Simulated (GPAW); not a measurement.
# A GW run on GeS2 (P4_2/nmc) in GPAW, with inputs changed

A base run on GeS2 (P4_2/nmc), then changed inputs.

Calculated with GPAW 26.7.0; LDA and many-body steps on it, plane waves.

## 1. The structure

It takes space group P4_2/nmc (No. 137, tetragonal). The conventional cell has a = 3.487 Å, b = 3.487 Å, c = 11.380 Å, α = 90.00°, β = 90.00°, γ = 90.00°. Ge has 4 S at 2.24 Å nearest. S has 2 Ge at 2.24 Å nearest. Farther neighbours and most contacts between anions are not listed.

Structure file:

```xyz
6
Lattice="3.4873 0.0000 0.0000 0.0000 3.4873 0.0000 0.0000 0.0000 11.3804" Properties=species:S:1:pos:R:3 pbc="T T T"
Ge    0.0000    0.0000    5.6902
Ge    1.7437    1.7437    0.0000
S     0.0000    1.7437    9.9754
S     0.0000    1.7437    4.2852
S     1.7437    0.0000    7.0952
S     1.7437    0.0000    1.4050
```

The cell and positions are those that the Materials Project relaxed with its own functionals (PBE, PBE+U or r2SCAN), kept fixed.

## 2. Base

This step: GPAW 26.7.0; G0W0 on LDA, plane waves, PAW.

Now the one-shot GW correction: screening in the RPA, then the self-energy of the levels asked for.

run.py

```python
import json
import numpy as np
from gpaw.mpi import world
from gpaw.response.g0w0 import G0W0

gw = G0W0('full.gpw',
    filename='gw',
    kpts=[0, 3],
    bands=(14, 18),
    ecut=39,
    nbands=76,
    integrate_gamma='WS',
    ppa=True)
gw.calculate()
res = {mode: {k: v for k, v in r.items() if k != 'sigma_eskwn'}
       for mode, r in gw.all_results.items()}

if world.rank == 0:
    with open('result.json', 'w') as f:
        json.dump(res, f, default=lambda x: x.tolist())
```

The run is started by

```console
> mpirun -n 4 gpaw python run.py
```

Numbers of over 12 decimals in the logs are rounded to 6 here.

What it wrote:

```text
Using integrator: PointIntegrator
FrequencyGridDescriptor(from 0.000+0.000j to 0.000+27.211j eV, 2 points)
Nonperiodic BCs:  [False False False]
Using integrator: PointIntegrator
FrequencyGridDescriptor(from 0.000+0.000j to 0.000+27.211j eV, 2 points)
Nonperiodic BCs:  [False False False]
  ___  _ _ _
 |   || | | |
 | | || | | |
 |__ ||_____|
 |___|

BZ k-points: Symmetries present (total): 8

  [... matrices ...]
16 k-points: 4 x 4 x 1 Monkhorst-Pack grid + [1/8,1/8,0.000000]
6 k-points in the irreducible part of the Brillouin zone
       k-points in crystal coordinates                weights
   0:     0.00000000    0.00000000    0.00000000          1/16
   1:     0.25000000    0.00000000    0.00000000          4/16
   2:     0.25000000    0.25000000    0.00000000          4/16
   3:     0.50000000    0.00000000    0.00000000          2/16
   4:     0.50000000    0.25000000    0.00000000          4/16
   5:     0.50000000    0.50000000    0.00000000          1/16

Distributing spins, k-points and bands (1 x 2 x 4) over 4 processes
Number of blocks: 1

Quasi particle states:
k-points (IBZ indices): [0, 3]
Band range: (14, 18)
  [... matrices ...]
Computational parameters:
Plane wave cut-off: 39 eV
Number of bands: 76
Coulomb cutoff: None
Broadening: 0.1 eV

fxc modes: GW
Kernel: RPA
Using Godby-Needs plasmon-pole approximation:
  Fitting energy: i*E0, E0 = 1.000 Hartree
Summing all q:

Calculating screened Coulomb potential
No Coulomb truncation
FrequencyGridDescriptor(from 0.000+0.000j to 0.000+27.211j eV, 2 points)
Removing empty qpoint cache files...

Calculating chi0 body with:
    Ground state adapter containing:
    Number of spins: 1
    Number of kpoints: 16
    Number of irreducible kpoints: 6
    Number of completely occupied states: 16
    Number of partially occupied states: 16
    Occupied states memory: 4.4296875 M / cpu

    Linear response parametrization:
    q_c: [0.0, 0.0, 0.0]
    Number of frequency points: 2
    Planewave cutoff: 39.0
    Number of bands: 76
    Number of planewaves: 75
    Broadening (eta): 1e-06
    comm.size: 4
    kncomm.size: 4
    blockcomm.size: 1

    Memory estimate of potentially large arrays:
        chi0_wGG: 0.171661 M / cpu
Integrating chi0 body.

Symmetries of q_c:
    Direct symmetries (Uq -> q): 8
    Indirect symmetries (TUq -> q): 8
In total 16 allowed symmetries.

  [... matrices ...]
6 groups of equivalent kpoints. 62.5% reduction.

Integral kind: response function
Integrating chi0 head and wings.

Symmetries of q_c:
    Direct symmetries (Uq -> q): 8
    Indirect symmetries (TUq -> q): 8
In total 16 allowed symmetries.

  [... matrices ...]
6 groups of equivalent kpoints. 62.5% reduction.

Integral kind: response function wings

Calculating chi0 body with:
    Ground state adapter containing:
    Number of spins: 1
    Number of kpoints: 16
    Number of irreducible kpoints: 6
    Number of completely occupied states: 16
    Number of partially occupied states: 16
    Occupied states memory: 4.4296875 M / cpu

    Linear response parametrization:
[... the further q-points ...]

Results:
f:      Occupation numbers
eps:     KS-eigenvalues [eV]
vxc:     KS vxc [eV]
exx:     Exact exchange [eV]
sigma:   Self-energies [eV]
dsigma:  Self-energy derivatives
Z:       Renormalization factors
qp:      QP-energies [eV]

k-point 0 (0): (0.000, 0.000, 0.000)                GW
band       f     eps     vxc     exx   sigma  dsigma       Z      qp
                                                                   GW
  14   1.000   3.476 -15.788 -18.566   2.827  -0.278   0.783   3.514
  15   1.000   3.476 -15.788 -18.566   2.827  -0.278   0.783   3.514
  16   0.000   4.638 -15.261 -10.570  -2.868  -0.238   0.808   6.111
  17   0.000   5.407 -12.498  -7.745  -3.208  -0.225   0.816   6.668

k-point 1 (3): (0.500, 0.000, 0.000)                GW
band       f     eps     vxc     exx   sigma  dsigma       Z      qp
                                                                   GW
  14   1.000   3.732 -15.769 -18.763   3.010  -0.279   0.782   3.744
  15   1.000   3.732 -15.769 -18.763   3.010  -0.279   0.782   3.744
  16   0.000   5.219 -15.231 -10.447  -2.900  -0.241   0.805   6.736
  17   0.000   5.219 -15.231 -10.447  -2.900  -0.241   0.805   6.736
```

Elapsed: 9.4 s, on 4 MPI ranks of Arm Neoverse V2, shared host; peak memory 1.1 GiB.

This step gave:

- G0W0 gap on the points computed: 2.366 eV
- least direct G0W0 gap on the computed points: 2.596 eV
- Z at the valence top: 0.7816
- Z at the conduction bottom: 0.8078
- starting gap on the mesh: 0.9066 eV
- k of the valence top: 0.5, 0, 0
- k of the conduction bottom: 0, 0, 0

The gap on the mesh goes from 0.91 eV to 2.37 eV, a correction of +1.46 eV.

## 3. Treatment of q = 0

run.py, as its differences from that of step 2:

```diff
@@ -9,5 +9,5 @@
     bands=(14, 18),
-    ecut=39,
-    nbands=76,
-    integrate_gamma='WS',
+    ecut=52,
+    nbands=117,
+    integrate_gamma='reciprocal',
     ppa=True)
```

The run is started by

```console
> mpirun -n 4 gpaw python run.py
```

What it wrote:

```text
Using integrator: PointIntegrator
FrequencyGridDescriptor(from 0.000+0.000j to 0.000+27.211j eV, 2 points)
Nonperiodic BCs:  [False False False]
Using integrator: PointIntegrator
FrequencyGridDescriptor(from 0.000+0.000j to 0.000+27.211j eV, 2 points)
Nonperiodic BCs:  [False False False]
  ___  _ _ _
 |   || | | |
 | | || | | |
 |__ ||_____|
 |___|

BZ k-points: Symmetries present (total): 8

  [... matrices ...]
16 k-points: 4 x 4 x 1 Monkhorst-Pack grid + [1/8,1/8,0.000000]
6 k-points in the irreducible part of the Brillouin zone
       k-points in crystal coordinates                weights
   0:     0.00000000    0.00000000    0.00000000          1/16
   1:     0.25000000    0.00000000    0.00000000          4/16
   2:     0.25000000    0.25000000    0.00000000          4/16
   3:     0.50000000    0.00000000    0.00000000          2/16
   4:     0.50000000    0.25000000    0.00000000          4/16
   5:     0.50000000    0.50000000    0.00000000          1/16

Distributing spins, k-points and bands (1 x 2 x 4) over 4 processes
Number of blocks: 1

Quasi particle states:
k-points (IBZ indices): [0, 3]
Band range: (14, 18)
  [... matrices ...]
Computational parameters:
Plane wave cut-off: 52 eV
Number of bands: 117
Coulomb cutoff: None
Broadening: 0.1 eV

fxc modes: GW
Kernel: RPA
Using Godby-Needs plasmon-pole approximation:
  Fitting energy: i*E0, E0 = 1.000 Hartree
Summing all q:

Calculating screened Coulomb potential
No Coulomb truncation
FrequencyGridDescriptor(from 0.000+0.000j to 0.000+27.211j eV, 2 points)
Removing empty qpoint cache files...

Calculating chi0 body with:
    Ground state adapter containing:
    Number of spins: 1
    Number of kpoints: 16
    Number of irreducible kpoints: 6
    Number of completely occupied states: 16
[...]
Number of frequency points: 2
    Planewave cutoff: 52.0
    Number of bands: 117
    Number of planewaves: 105
    Broadening (eta): 1e-06
    comm.size: 4
    kncomm.size: 4
    blockcomm.size: 1

    Memory estimate of potentially large arrays:
        chi0_wGG: 0.336456 M / cpu
Integrating chi0 body.

Symmetries of q_c:
    Direct symmetries (Uq -> q): 8
    Indirect symmetries (TUq -> q): 8
In total 16 allowed symmetries.

  [... matrices ...]
6 groups of equivalent kpoints. 62.5% reduction.

Integral kind: response function
Integrating chi0 head and wings.

Symmetries of q_c:
    Direct symmetries (Uq -> q): 8
    Indirect symmetries (TUq -> q): 8
In total 16 allowed symmetries.

  [... matrices ...]
6 groups of equivalent kpoints. 62.5% reduction.

Integral kind: response function wings

Calculating chi0 body with:
    Ground state adapter containing:
    Number of spins: 1
    Number of kpoints: 16
    Number of irreducible kpoints: 6
    Number of completely occupied states: 16
    Number of partially occupied states: 16
    Occupied states memory: 4.4296875 M / cpu

    Linear response parametrization:
[... the further q-points ...]

Results:
f:      Occupation numbers
eps:     KS-eigenvalues [eV]
vxc:     KS vxc [eV]
exx:     Exact exchange [eV]
sigma:   Self-energies [eV]
dsigma:  Self-energy derivatives
Z:       Renormalization factors
qp:      QP-energies [eV]

k-point 0 (0): (0.000, 0.000, 0.000)                GW
band       f     eps     vxc     exx   sigma  dsigma       Z      qp
                                                                   GW
  14   1.000   3.476 -15.788 -18.566   2.472  -0.280   0.782   3.236
  15   1.000   3.476 -15.788 -18.566   2.471  -0.280   0.782   3.236
  16   0.000   4.638 -15.261 -10.570  -2.975  -0.241   0.806   6.022
[...]
k-point 1 (3): (0.500, 0.000, 0.000)                GW
band       f     eps     vxc     exx   sigma  dsigma       Z      qp
                                                                   GW
[...]
16   0.000   5.219 -15.231 -10.447  -3.027  -0.244   0.804   6.631
  17   0.000   5.219 -15.231 -10.447  -3.027  -0.244   0.804   6.632
```

Elapsed: 14 s, on 4 MPI ranks; peak memory 1.2 GiB; 57 s of CPU time.

This step gave:

```yaml
g0w0_gap_on_the_points_computed: 2.564 eV
least_direct_g0w0_gap_on_the_computed_points: 2.785 eV
z_at_the_valence_top: 0.7805
z_at_the_conduction_bottom: 0.8059
starting_gap_on_the_mesh: 0.9066 eV
k_of_the_valence_top: 0.5, 0, 0
k_of_the_conduction_bottom: 0, 0, 0
```

Against G0W0 in GPAW (4×4×1 mesh, 76 bands, screening to 39 eV, Godby-Needs plasmon pole), the gap moves by +0.197 eV.

## 4. Unknown treatment of q = 0

run.py, as its differences from that of step 3:

```diff
@@ -11,3 +11,3 @@
     nbands=117,
-    integrate_gamma='reciprocal',
+    integrate_gamma='analytic',
     ppa=True)
```

The run is started by

```console
> mpirun -n 4 gpaw python run.py
```

What it wrote:

```text

--- the script ended with ---
KeyError: 'analytic'
```

It took 11 s on 4 MPI ranks; peak memory 0.5 GiB.

The run stopped with an error after 11 s.

The fault put into this input: unknown treatment of q = 0.

## 5. The runs together

Times are wall times on 4 MPI ranks of Arm Neoverse V2, shared host, good to a factor of about two.

```csv
run,mesh,bands,screening cutoff (eV),DFT gap (eV),gap on the mesh (eV),direct (eV),time
base,4×4×1,76,39,0.907,2.366,2.596,9.4 s
treatment of q = 0,4×4×1,117,52,0.907,2.564,2.785,14 s
```

## 6. What came out

```json
{"base": "2.366 eV", "treatment of q = 0": "2.564 eV", "known limits": "not at the basis limit; no spin-orbit coupling; coarse k mesh"}
```

What this shows: Treatment of q = 0: +0.197 eV against base (keys changed: ecut_chi, nbands and integrate_gamma; the shift is their joint effect). Bands and cutoff are finite, so the gap is not at the basis limit. The miss can reach some tenths of an eV and take either sign; the mesh is an error of its own. These stock PAW sets were not made for GW; the filled d or f shell of Ge lies in the frozen core, which bears on start and correction. In the G0W0 runs levels were corrected at 2 k points alone, so a gap called «on the mesh» is the least over those, and an edge elsewhere would be missed. The 4×4×1 mesh is coarse for this cell, which bears on the long-range parts of exchange and screening. The many-body steps are scalar-relativistic: spin-orbit coupling is not in them.

[Paths, hosts, dates, memory and timing lines, banners, echoed tables and standing remarks are left out of the program output.]

[Logs are printed without paths, hosts, clocks, repeated set-up lines and the standing remarks that a program may print on its own settings, such as how far it seeks lower states.]

[Runs of the session that timed out or met a known fault of the program may be left out.]

[Hosts, paths, dates, database ids (printed as entryN), source tags and the programs' standing remarks are cut or masked in the printed files.]
